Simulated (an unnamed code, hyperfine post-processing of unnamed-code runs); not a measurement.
# MnCO3: isotropic lines and sites in a paramagnetic 13C spectrum

Calculated values: DFT, PBEsol+U, plane-wave PAW, default files (PAW set soft_2), collinear spin, scalar-relativistic (unnamed code), contact and point-dipole shifts scaled to 320 K with Θ = 0 K (a pure Curie law); spin-only moments, above the ordering temperature.

```xyz
10
Lattice="2.3889 1.3792 5.1692 -2.3889 1.3792 5.1692 0.0000 -2.7585 5.1692" Properties=species:S:1:pos:R:3 pbc="T T T"
Mn    0.0000    0.0000    7.5988
Mn    0.0000    0.0000   15.3526
O     0.6457    1.6433    6.3098
O    -1.7460   -0.2624    6.3098
O     1.1003   -1.3809    6.3098
O    -1.1003    1.3776    8.8944
O     1.7432    0.2641    8.8944
O    -0.6429   -1.6417    8.8944
C     0.0000    0.0000    3.7250
C     0.0000    0.0000   11.4788
```

13C MAS at 4.7 T (50.3 MHz), 40 kHz, 320 K; contact and dipolar shift alone, no orbital or quadrupolar part; lines under 1.5 % of the strongest are left out. Lines of the NMR spectrum (strongest = 100):

```
position (ppm)  intensity
        4037.1        2.5
        4831.9        8.4
        5626.6        100
        6421.4         12
```

**Question.** Which lines are isotropic ones rather than spinning sidebands, and which C atoms give them?

Sidebands are spaced by 795 ppm (the spinning rate over the resonance of 50.3 MHz). An isotropic line need not be the tallest: it is the area-weighted centre of its own family of sidebands, and the one that stays put when the rate is changed. Isotropic shifts: 5627 ppm for atom 9 and the 1 atom equivalent to it (6 Mn through links of 120° (6)), reduced anisotropy -949 ppm.

The run (unnamed code, SCF and fields at the nuclei, PBEsol+U, spin-polarised, MnCO3, 10 atoms, k-mesh 6×6×6, cutoff 420 eV) took 15 s on 4 threads of Arm Neoverse V2, shared host.

[Logs are printed without paths, hosts, clocks, repeated set-up lines and the standing remarks that a program may print on its own settings, such as how far it seeks lower states.]

[Hosts, paths, dates, database ids (printed as entryN), source tags and the programs' standing remarks are cut or masked in the printed files.]
